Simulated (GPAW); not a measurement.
# How the form of the self-energy moves the gap of WS2 (Tungstenite)

Aim: compare treatments of exchange, screening and correlation for the gap of WS2 (Tungstenite).

Method: LDA and many-body steps on it, plane waves, in GPAW 26.7.0.

The database entry behind the starting cell differs from later determinations by our own check (an axis about 1.4 % long against later determinations), so it need not match the best structure at ambient conditions.

## 1. The starting structure

Symmetry: P6_3/mmc, No. 194, hexagonal system. Conventional cell: a = 3.180 Å, b = 3.180 Å, c = 12.500 Å, α = 90.00°, β = 90.00°, γ = 120.00°. W has 6 S at 2.41 Å nearest. Nearest to S lie 3 W at 2.41 Å. Farther neighbours and most contacts between anions are not listed.

Structure file:

```xyz
6
Lattice="3.1800 0.0000 0.0000 -1.5900 2.7540 0.0000 0.0000 0.0000 12.5000" Properties=species:S:1:pos:R:3 pbc="T T T"
W     0.0000    1.8360    3.1250
W     1.5900    0.9180    9.3750
S     0.0000    1.8360    7.8125
S     1.5900    0.9180    1.5625
S     0.0000    1.8360   10.9375
S     1.5900    0.9180    4.6875
```

The cell and positions come from the Crystallography Open Database and are kept as given unless a step says otherwise. Spin-orbit coupling is left out unless a step names it.

## 2. Empty states on the mesh, 6×6×2 mesh, 258 bands

This step: GPAW 26.7.0; DFT, LDA, plane waves, PAW.

The sums over transitions need many empty states on a uniform mesh; this step solves for them.

File run.py:

```python
import json
import numpy as np
from gpaw.mpi import world
from gpaw import GPAW

calc = GPAW('gs.gpw').fixed_density(kpts={'size': (6, 6, 2), 'gamma': True},
    parallel={'domain': 1, 'band': 1},
    txt='nscf.txt')
calc.diagonalize_full_hamiltonian(nbands=258)
calc.write('full.gpw', mode='all')
res = {}
kpts = calc.get_ibz_k_points()
res['kpts'] = kpts
res['eigenvalues'] = [calc.get_eigenvalues(kpt=k) for k in range(len(kpts))]
res['n_electrons'] = calc.get_number_of_electrons()

if world.rank == 0:
    with open('result.json', 'w') as f:
        json.dump(res, f, default=lambda x: x.tolist())
```

Command:

```
$ mpirun -n 4 gpaw python run.py
```

Numbers of over 12 decimals in the logs are rounded to 6 here.

Log:

```text
Diagonalizing LCAO Hamiltonian
Converting LCAO to pw mode
convergence criteria:
- Maximum integral of absolute [eigenst]ate change: 4e-08 eV^2 / valence electron
maximum number of iterations: 100

SCF iterations
|iter     |     time |      energy | eigst |  dens |
|iter:   1|  |             | +0.40 |       |
|iter:   2|  |             | -1.08 |       |
|iter:   3|  |             | -2.23 |       |
[...]
|iter:   9|  |             | -6.35 |       |
|iter:  10|  |             | -6.89 |       |
|iter:  11|  |             | -7.49c|       |
SCF steps: 11
  __  _  _
 | _ |_)|_||  |
 |__||  | ||/\| - 26.7.0

Input parameters:
  mode=PW(ecut=450.000000),
  convergence={'density': 1e-06, 'bands': -3},
  gpts=array([16, 16, 63]),
  kpts=MonkhorstPack(size=(6, 6, 2), gamma=True),
  maxiter=100,
  nbands=35,
  occupations=Occupations(name='fermi-dirac', width=0.001, fixmagmom=False),
  parallel={'domain': 1, 'band': 1},
  xc=XC(name='LDA')
Matrix size: 2432x2432
# Writing to full.gpw (mode='all')
  [... matrices ...]

timing:  # [seconds]
  Total: 30.362  # ━━━━━━━━━━━━━━━━━━━━━━━━━━━━━━━━━━━━━━━━━━━━━━━━━━━━━━━━━━
```

It took 36 s on 4 MPI ranks of Intel Xeon 6975P-C (Granite Rapids), shared host; peak memory 2.7 GiB; 2.4 min of CPU time.

Numbers from this step:

```yaml
gap: 0.9686 eV
k_of_the_valence_top: 0, 0, 0
k_of_the_conduction_bottom: 0.3333, -0.1667, 0
least_direct_gap: 1.718 eV
k_points_computed: 14
lowest_point_of_the_top_converged_band_above_the_valence_top: 82.3660 eV
```

On this mesh the gap is 0.969 eV.

## 3. G0W0, Godby-Needs plasmon pole

Now the one-shot GW correction: screening in the RPA, then the self-energy of the levels asked for.

This step: G0W0 with a vertex from the rALDA kernel on LDA, plane waves, PAW.

File run.py:

```python
import json
import numpy as np
from gpaw.mpi import world
from gpaw.response.g0w0 import G0W0

gw = G0W0('full.gpw',
    filename='gw',
    kpts=[0, 4, 8],
    bands=(24, 28),
    ecut=100,
    nbands=248,
    integrate_gamma='WS',
    ppa=True,
    xc='rALDA',
    fxc_mode=None,
    fxc_modes=['GWP', 'GWS', 'GWG'],
    do_GW_too=True)
gw.calculate()
res = {mode: {k: v for k, v in r.items() if k != 'sigma_eskwn'}
       for mode, r in gw.all_results.items()}

if world.rank == 0:
    with open('result.json', 'w') as f:
        json.dump(res, f, default=lambda x: x.tolist())
```

Command:

```
$ mpirun -n 4 gpaw python run.py
```

Log:

```text
Using integrator: PointIntegrator
FrequencyGridDescriptor(from 0.000+0.000j to 0.000+27.211j eV, 2 points)
Nonperiodic BCs:  [False False False]
Using integrator: PointIntegrator
FrequencyGridDescriptor(from 0.000+0.000j to 0.000+27.211j eV, 2 points)
Nonperiodic BCs:  [False False False]
  ___  _ _ _
 |   || | | |
 | | || | | |
 |__ ||_____|
 |___|

BZ k-points: Symmetries present (total): 12

  [... matrices ...]
72 k-points: 6 x 6 x 2 Monkhorst-Pack grid + [1/12,1/12,1/4]
14 k-points in the irreducible part of the Brillouin zone
       k-points in crystal coordinates                weights
   0:     0.00000000    0.00000000    0.00000000          1/72
   1:     0.00000000    0.00000000    0.50000000          1/72
   2:     0.16666667    0.00000000    0.00000000          6/72
   3:     0.16666667    0.00000000    0.50000000          6/72
   4:     0.33333333   -0.16666667    0.00000000          6/72
   5:     0.33333333   -0.16666667    0.50000000          6/72
   6:     0.33333333    0.00000000    0.00000000          6/72
   7:     0.33333333    0.00000000    0.50000000          6/72
   8:     0.33333333    0.33333333    0.00000000          2/72
   9:     0.33333333    0.33333333    0.50000000          2/72
          ...
  13:     0.50000000    0.50000000    0.50000000          3/72

Distributing spins, k-points and bands (1 x 3 x 4) over 4 processes
Number of blocks: 1

Quasi particle states:
k-points (IBZ indices): [0, 4, 8]
Band range: (24, 28)
  [... matrices ...]
Computational parameters:
Plane wave cut-off: 100 eV
Number of bands: 248
Coulomb cutoff: None
Broadening: 0.1 eV

fxc modes: GW, GWG, GWP, GWS
Kernel: rALDA
Using Godby-Needs plasmon-pole approximation:
  Fitting energy: i*E0, E0 = 1.000 Hartree
Summing all q:

Calculating screened Coulomb potential
No Coulomb truncation
FrequencyGridDescriptor(from 0.000+0.000j to 0.000+27.211j eV, 2 points)
Removing empty qpoint cache files...

Calculating chi0 body with:
    Ground state adapter containing:
    Number of spins: 1
    Number of kpoints: 72
    Number of irreducible kpoints: 14
    Number of completely occupied states: 26
    Number of partially occupied states: 26
    Occupied states memory: 6.3984375 M / cpu

    Linear response parametrization:
    q_c: [1.3877787807814457e-17, 1.3877787807814457e-17, 0.0]
    Number of frequency points: 2
    Planewave cutoff: 100.0
    Number of bands: 248
    Number of planewaves: 267
    Broadening (eta): 1e-06
    comm.size: 4
    kncomm.size: 4
    blockcomm.size: 1

    Memory estimate of potentially large arrays:
        chi0_wGG: 2.175568 M / cpu
Integrating chi0 body.

Symmetries of q_c:
    Direct symmetries (Uq -> q): 12
    Indirect symmetries (TUq -> q): 0
In total 12 allowed symmetries.

  [... matrices ...]
14 groups of equivalent kpoints. 80.555556% reduction.

Integral kind: response function
Integrating chi0 head and wings.

Symmetries of q_c:
    Direct symmetries (Uq -> q): 12
    Indirect symmetries (TUq -> q): 0
In total 12 allowed symmetries.

  [... matrices ...]
14 groups of equivalent kpoints. 80.555556% reduction.

Integral kind: response function wings
Calculating rALDA kernel at 100.0 eV cutoff
q point 0 complete
q point 1 complete
q point 2 complete
q point 3 complete
q point 4 complete
q point 5 complete
[...]
q point 9 complete
q point 10 complete
q point 11 complete
[... the further q-points ...]

Results:
f:      Occupation numbers
eps:     KS-eigenvalues [eV]
vxc:     KS vxc [eV]
exx:     Exact exchange [eV]
sigma:   Self-energies [eV]
dsigma:  Self-energy derivatives
Z:       Renormalization factors
qp:      QP-energies [eV]

k-point 0 (0): (0.000, 0.000, 0.000)                GWP
band       f     eps     vxc     exx   sigma  dsigma       Z      qp
                                                                  GWP
  24   1.000   7.030 -17.252 -18.118   1.042  -0.277   0.783   7.168
  25   1.000   8.176 -19.092 -19.393   0.602  -0.281   0.781   8.411
  26   0.000  10.400 -18.631 -13.755  -3.889  -0.279   0.782  11.172
  27   0.000  10.400 -18.631 -13.755  -3.889  -0.279   0.782  11.172
                                                                  GWS
  24   1.000   7.030 -17.252 -18.118   1.382  -0.246   0.802   7.444
  25   1.000   8.176 -19.092 -19.393   0.929  -0.250   0.800   8.679
[...]
GWG
[...]
GW
[...]
k-point 1 (4): (0.333, -0.167, 0.000)                GWP
band       f     eps     vxc     exx   sigma  dsigma       Z      qp
                                                                  GWP
[...]
GWS
[...]
GWG
[...]
GW
[...]
k-point 2 (8): (0.333, 0.333, 0.000)                GWP
band       f     eps     vxc     exx   sigma  dsigma       Z      qp
                                                                  GWP
[...]
GWS
[...]
GWG
[...]
GW
[...]
25   1.000   7.584 -18.806 -19.083   0.679  -0.265   0.791   7.901
  26   0.000   9.302 -20.191 -15.763  -3.255  -0.262   0.793  10.231
  27   0.000   9.302 -20.191 -15.763  -3.255  -0.262   0.793  10.231
```

Run time: 21 min. Hardware: 4 MPI ranks; peak memory 6.7 GiB.

This step gave:

* gap with the vertex in the polarisability: 1.363 eV
* gap with the vertex in the self-energy: 1.445 eV
* gap with the vertex in both: 1.414 eV
* G0W0 gap on the points computed: 1.393 eV
* least direct G0W0 gap on the computed points: 2.330 eV
* Z at the valence top: 0.7890
* Z at the conduction bottom: 0.7974
* starting gap on the mesh: 0.9686 eV
* k of the valence top: 0, 0, 0
* k of the conduction bottom: 0.3333, -0.1667, 0

The gap on the mesh goes from 0.97 eV to 1.39 eV, a correction of +0.42 eV.

## 4. G0W0 with rALDA vertex

run.py: that of step 3 with these lines changed.

```diff
@@ -9,4 +9,4 @@
     bands=(24, 28),
-    ecut=100,
-    nbands=248,
+    ecut=60,
+    nbands=115,
     integrate_gamma='WS',
@@ -14,5 +14,3 @@
     xc='rALDA',
-    fxc_mode=None,
-    fxc_modes=['GWP', 'GWS', 'GWG'],
-    do_GW_too=True)
+    fxc_mode='GWG')
 gw.calculate()
```

Command:

```
$ mpirun -n 4 gpaw python run.py
```

Log:

```text
Using integrator: PointIntegrator
FrequencyGridDescriptor(from 0.000+0.000j to 0.000+27.211j eV, 2 points)
Nonperiodic BCs:  [False False False]
Using integrator: PointIntegrator
FrequencyGridDescriptor(from 0.000+0.000j to 0.000+27.211j eV, 2 points)
Nonperiodic BCs:  [False False False]
  ___  _ _ _
 |   || | | |
 | | || | | |
 |__ ||_____|
 |___|

BZ k-points: Symmetries present (total): 12

  [... matrices ...]
72 k-points: 6 x 6 x 2 Monkhorst-Pack grid + [1/12,1/12,1/4]
14 k-points in the irreducible part of the Brillouin zone
       k-points in crystal coordinates                weights
   0:     0.00000000    0.00000000    0.00000000          1/72
   1:     0.00000000    0.00000000    0.50000000          1/72
   2:     0.16666667    0.00000000    0.00000000          6/72
[...]
9:     0.33333333    0.33333333    0.50000000          2/72
          ...
  13:     0.50000000    0.50000000    0.50000000          3/72

Distributing spins, k-points and bands (1 x 3 x 4) over 4 processes
Number of blocks: 1

Quasi particle states:
k-points (IBZ indices): [0, 4, 8]
Band range: (24, 28)
  [... matrices ...]
Computational parameters:
Plane wave cut-off: 60 eV
Number of bands: 115
Coulomb cutoff: None
Broadening: 0.1 eV

fxc modes: GWG
Kernel: rALDA
Using Godby-Needs plasmon-pole approximation:
  Fitting energy: i*E0, E0 = 1.000 Hartree
Summing all q:

Calculating screened Coulomb potential
No Coulomb truncation
FrequencyGridDescriptor(from 0.000+0.000j to 0.000+27.211j eV, 2 points)
Removing empty qpoint cache files...

Calculating chi0 body with:
    Ground state adapter containing:
    Number of spins: 1
    Number of kpoints: 72
    Number of irreducible kpoints: 14
    Number of completely occupied states: 26
[...]
Number of planewaves: 99
    Broadening (eta): 1e-06
    comm.size: 4
    kncomm.size: 4
    blockcomm.size: 1

    Memory estimate of potentially large arrays:
        chi0_wGG: 0.299103 M / cpu
Integrating chi0 body.

Symmetries of q_c:
    Direct symmetries (Uq -> q): 12
    Indirect symmetries (TUq -> q): 0
In total 12 allowed symmetries.

  [... matrices ...]
14 groups of equivalent kpoints. 80.555556% reduction.

Integral kind: response function
Integrating chi0 head and wings.

Symmetries of q_c:
    Direct symmetries (Uq -> q): 12
    Indirect symmetries (TUq -> q): 0
In total 12 allowed symmetries.

  [... matrices ...]
14 groups of equivalent kpoints. 80.555556% reduction.

Integral kind: response function wings
Calculating rALDA kernel at 60.0 eV cutoff
q point 0 complete
q point 1 complete
q point 2 complete
[...]
q point 10 complete
q point 11 complete
[... the further q-points ...]

Results:
f:      Occupation numbers
eps:     KS-eigenvalues [eV]
vxc:     KS vxc [eV]
exx:     Exact exchange [eV]
sigma:   Self-energies [eV]
dsigma:  Self-energy derivatives
Z:       Renormalization factors
qp:      QP-energies [eV]

k-point 0 (0): (0.000, 0.000, 0.000)                GWG
band       f     eps     vxc     exx   sigma  dsigma       Z      qp
                                                                  GWG
  24   1.000   7.030 -17.252 -18.118   1.586  -0.252   0.799   7.605
  25   1.000   8.176 -19.092 -19.393   1.182  -0.255   0.797   8.879
  26   0.000  10.400 -18.631 -13.755  -3.285  -0.251   0.800  11.672
[...]
k-point 1 (4): (0.333, -0.167, 0.000)                GWG
band       f     eps     vxc     exx   sigma  dsigma       Z      qp
                                                                  GWG
[...]
k-point 2 (8): (0.333, 0.333, 0.000)                GWG
band       f     eps     vxc     exx   sigma  dsigma       Z      qp
                                                                  GWG
[...]
26   0.000   9.302 -20.191 -15.763  -2.793  -0.251   0.800  10.609
  27   0.000   9.302 -20.191 -15.763  -2.793  -0.251   0.800  10.609
```

It took 4.5 min on 4 MPI ranks; peak memory 3.4 GiB.

This step gave:

```yaml
quasiparticle_gap_on_the_points_computed: 1.377 eV
least_direct_quasiparticle_gap_on_the_computed_points: 2.307 eV
z_at_the_valence_top: 0.7970
z_at_the_conduction_bottom: 0.8066
starting_gap_on_the_mesh: 0.9686 eV
k_of_the_valence_top: 0, 0, 0
k_of_the_conduction_bottom: 0.3333, -0.1667, 0
```

Against G0W0 in GPAW (6×6×2 mesh, 248 bands, screening to 100 eV, Godby-Needs plasmon pole), the gap moves by −0.017 eV.

## 5. The runs together

Times are wall times on 4 MPI ranks of Intel Xeon 6975P-C (Granite Rapids), shared host, good to a factor of about two.

| run | mesh | bands | screening cutoff (eV) | DFT gap (eV) | gap on the mesh (eV) | direct (eV) | time |
| --- | --- | --- | --- | --- | --- | --- | --- |
| G0W0, Godby-Needs plasmon pole | 6×6×2 | 248 | 100 | 0.969 | 1.393 | 2.330 | 21 min |
| G0W0 with rALDA vertex | 6×6×2 | 115 | 60 | 0.969 | 1.377 | 2.307 | 4.5 min |

## 6. What came out

| Property | Result |
| --- | --- |
| G0W0, Godby-Needs plasmon pole | 1.393 eV |
| G0W0 with rALDA vertex | 1.377 eV |
| known limits | not at the basis limit; no spin-orbit coupling; coarse k mesh |

In words: G0W0 with rALDA vertex: −0.017 eV against G0W0, Godby-Needs plasmon pole, at other bands or cutoff, so not like for like. With the rALDA kernel as a vertex the gap is 1.36 eV (in the polarisability), 1.44 eV (in the self-energy) and 1.41 eV (in both), against 1.39 eV without. Bands and cutoff are finite, so the gap is not at the basis limit. The miss can reach some tenths of an eV and take either sign; the mesh is an error of its own. These stock PAW sets were not made for GW; the filled d or f shell of W lies in the frozen core, which bears on start and correction. In the G0W0 runs levels were corrected at 3 k points alone, so a gap called «on the mesh» is the least over those, and an edge elsewhere would be missed. The 6×6×2 mesh is coarse for this cell, which bears on the long-range parts of exchange and screening. The many-body steps are scalar-relativistic: spin-orbit coupling is not in them.

[Paths, hosts, dates, memory and timing lines, banners, echoed tables and standing remarks are left out of the program output.]

[Logs are printed without paths, hosts, clocks, repeated set-up lines and the standing remarks that a program may print on its own settings, such as how far it seeks lower states.]

[Runs of the session that timed out or met a known fault of the program may be left out.]

[Hosts, paths, dates, database ids (printed as entryN), source tags and the programs' standing remarks are cut or masked in the printed files.]
